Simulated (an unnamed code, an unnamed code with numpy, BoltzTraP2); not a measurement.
# Strain and the band edges of Fluorine, part 2 of 2

Aim: how do the band edges of Fluorine move and split under small strains?

unnamed code; DFT PBEsol, scalar-relativistic, plane waves, PAW.

So far. Step 5 (Strained cell: uniform, -0.5 %): The pressure is 0.38 GPa.

### Step 10. Strained cell: along z, +0.5 %

A stretch along z gives the potentials and stresses for that axis.

The cell differs from the one that the last finished run ended in (c 7.284 → 7.319 Å, γ 61.4 → 61.6°; other edges change by under 0.2 %).

The input, input.yaml:

```yaml
crystal:
  lattice:
    - [2.75, -1.64, 0.0]
    - [2.75, 1.64, 0.0]
    - [-1.536012, 0.0, 7.155617085]
  atoms:
    - { symbol: F, position: [0.0628557908, 0.0628557908, 0.0942132704] }
    - { symbol: F, position: [0.9371442092, 0.9371442092, 0.9057867296] }
    - { symbol: F, position: [0.4997125422, 0.4997125422, 0.59610922] }
    - { symbol: F, position: [0.5002874578, 0.5002874578, 0.40389078] }
kpoints:
  mp_grid: { grid: [6, 6, 4] }
hamiltonian:
  xc: pbesol
scf:
  occupations: { method: gaussian, width: 0.01 }
  n_extra_bands: 7
output:
  forces: true
  stress: true
  eigenvalues: true
  eigenstates: { kpoints: [[0.0, 0.0, 0.0], [0.0, 0.0, 0.0]] }
  write_potential: true
  volumetric_format: npy
relax:
  adjacent_minimum: "off"
  f_tol: 0.002
  max_steps: 30
```

Command:

```bash
> dft run input.yaml --threads 2 --pin off --max-ram 5120MiB --backend cpu --events-out ev --progress --plain --runs-dir out
```

Numbers of over 12 decimals in the logs are rounded to 6 here.

The program printed:

```text
[...]
Crystal: 4 atoms, lattice volume = 64.544 Å³
Basis set: ecut = 420 eV, 1297 PW (Γ), exchange–correlation on 48×48×100 points (8 copies of the dense FFT grid, shifted against one another)
Bands: 21, of which v1, the nominal top of the filled ones, is band 14 counted from 1 (13 counted from 0)
Symmetry: 4 space group operations
[...]
--- Relaxed structure (5 steps of the walk, 5 accepted, 0 SCFs on fresh bases) ---
  F+E_penalty+E_count = -3190.61781854 eV   max|allowed force component| = 1.035e-3 eV/Å
  atoms:
    - { symbol: F, position: [0.062328, 0.062328, 0.093837] }
    - { symbol: F, position: [0.937672, 0.937672, 0.906163] }
    - { symbol: F, position: [0.499657, 0.499657, 0.595639] }
    - { symbol: F, position: [0.500343, 0.500343, 0.404361] }
[key lines of the parts left out:]
SCF converged after 5 iterations
Free energy (F): -3190.617819 eV
Fermi energy:    -2.073787 eV
P = ⅓ Tr σ = 0.3032 GPa (3.032 kbar)
```

Run time: 6.1 s. Hardware: 2 threads of Arm Neoverse V2, shared host; peak memory 0.34 GiB; 12 s of CPU time.

From the run's Fermi level; bands 1 to 14 are filled. Levels at the listed points:

```csv
k1,k2,k3,band 12 (eV),band 13 (eV),band 14 (eV),band 15 (eV),band 16 (eV),band 17 (eV)
0,0,0,-1.615,-1.51,-1.417,1.417,2.459,7.589
0,0,0,-1.615,-1.51,-1.417,1.417,2.459,7.589
```

The relaxation ends 0.4 meV an atom lower, with a largest force component of 0.0010 eV/Å.

### Step 11. Strained cell: along z, -0.5 %

The same strain reversed: the difference of the two runs gives the linear term.

The cell differs from the one that the last finished run ended in (c 7.319 → 7.249 Å).

Edit input.yaml of step 10 so:

```diff
@@ -4,3 +4,3 @@
     - [2.75, 1.64, 0.0]
-    - [-1.536012, 0.0, 7.155617085]
+    - [-1.536012, 0.0, 7.084416915]
   atoms:
```

The program printed:

```text
[...]
Crystal: 4 atoms, lattice volume = 63.901 Å³
Basis set: ecut = 420 eV, 1283 PW (Γ), exchange–correlation on 48×48×100 points (8 copies of the dense FFT grid, shifted against one another)
Bands: 21, of which v1, the nominal top of the filled ones, is band 14 counted from 1 (13 counted from 0)
Symmetry: 4 space group operations
[...]
--- Relaxed structure (7 steps of the walk, 7 accepted, 0 SCFs on fresh bases) ---
  F+E_penalty+E_count = -3190.61752063 eV   max|allowed force component| = 8.208e-4 eV/Å
  atoms:
    - { symbol: F, position: [0.063656, 0.063656, 0.094526] }
    - { symbol: F, position: [0.936344, 0.936344, 0.905474] }
    - { symbol: F, position: [0.499476, 0.499476, 0.596538] }
    - { symbol: F, position: [0.500524, 0.500524, 0.403462] }
[key lines of the parts left out:]
SCF converged after 2 iterations
Free energy (F): -3190.617521 eV
Fermi energy:    -2.016702 eV
P = ⅓ Tr σ = 0.3486 GPa (3.486 kbar)
```

The job ended after 7.5 s (2 threads; peak memory 0.34 GiB; 15 s of CPU time).

From the run's Fermi level; bands 1 to 14 are filled. Levels at the listed points:

```csv
k1,k2,k3,band 12 (eV),band 13 (eV),band 14 (eV),band 15 (eV),band 16 (eV),band 17 (eV)
0,0,0,-1.627,-1.513,-1.414,1.414,2.465,7.617
0,0,0,-1.627,-1.513,-1.414,1.414,2.465,7.617
```

The relaxation ends 0.4 meV an atom lower, with a largest force component of 8.2e-4 eV/Å.

### Step 12. Deformation potentials

Levels of different cells share no zero. Differences between bands need none; single edges are taken against the potential at the nuclei and a deep semicore band.

This step: DFT PBEsol, scalar-relativistic, plane waves, PAW (unnamed code with numpy post-processing).

This step gave:

```yaml
modulus_for_uniform_scaling_voigt: 3.4 GPa
conduction_volume_potential: 0.655 eV, from the deepest semicore band
valence_volume_potential: -0.614 eV, from the deepest semicore band
longitudinal_constants: 5.5, 5, 10.2 GPa, along x, y and z of the run's Cartesian frame, ions relaxed
effective_acoustic_potentials: 0.64, 0.76 eV, electrons and holes, as the scattering model takes them: the volume part, with a shear part where a uniaxial potential or b and d were obtained; below cubic symmetry the r.m.s. over the strain directions that were run, each counted once
volume_deformation_potential_of_the_gap: 1.269 eV, dE_gap/dlnV
```

Central differences at +-0.005; hydro per unit volume strain; mean over a degenerate set; potential at the nuclei: smooth potential under a Gaussian of 0.2 Å, mean over atoms; neither reference gives absolute potentials. Deformation, by row:

```csv
strain,band,point,kx (Å⁻¹),ky (Å⁻¹),kz (Å⁻¹),"dE/d(strain), from the electrostatic potential at the nuclei (eV)",the same from the deepest semicore band (eV),lowest branch less the mean (eV),highest branch less the mean (eV)
hydro,conduction,Γ,0,0,0,0.668,0.655,-,-
hydro,valence,Γ,0,0,0,-0.601,-0.614,-,-
xx,conduction,Γ,0,0,0,0.702,0.74,-,-
xx,valence,Γ,0,0,0,-0.228,-0.19,-,-
yy,conduction,Γ,0,0,0,0.93,0.778,-,-
yy,valence,Γ,0,0,0,-1.081,-1.233,-,-
zz,conduction,Γ,0,0,0,0.223,0.243,-,-
zz,valence,Γ,0,0,0,-0.46,-0.44,-,-
```

One per cent more volume, by uniform scaling, moves the gap of 2.83 eV by +13 meV.

### Step 13. Results

```yaml
modulus_for_uniform_scaling_voigt: 3.4 GPa
conduction_volume_potential: 0.655 eV, from the deepest semicore band
valence_volume_potential: -0.614 eV, from the deepest semicore band
longitudinal_constants: 5.5, 5, 10.2 GPa, along x, y and z of the run's Cartesian frame, ions relaxed
effective_acoustic_potentials: 0.64, 0.76 eV, electrons and holes, as the scattering model takes them: the volume part, with a shear part where a uniaxial potential or b and d were obtained; below cubic symmetry the r.m.s. over the strain directions that were run, each counted once
volume_deformation_potential_of_the_gap: 1.269 eV, dE_gap/dlnV
```

In words: The gap changes by 1.27 eV per unit of uniform volume strain; no pressure coefficient is given, since the simple scheme used here fails for monoclinic and triclinic cells, for very soft cells and where levels near the edge can cross. Uniform shrinking of the cell narrows the gap. Differences between bands need no reference. Shifts of a single edge depend on the reference, and neither one used here is absolute. A zone-centre mode is imaginary: this structure is unstable and would distort. Heavy hole masses rest on level differences of a few meV, which the changing plane-wave count disturbs at this cutoff; they can be off by a quarter.

[Launcher and loader lines and one remark on files are left out of these logs.]

[Logs are printed without paths, hosts, clocks, repeated set-up lines and the standing remarks that a program may print on its own settings, such as how far it seeks lower states.]

[Hosts, paths, dates, database ids (printed as entryN), source tags and the programs' standing remarks are cut or masked in the printed files.]
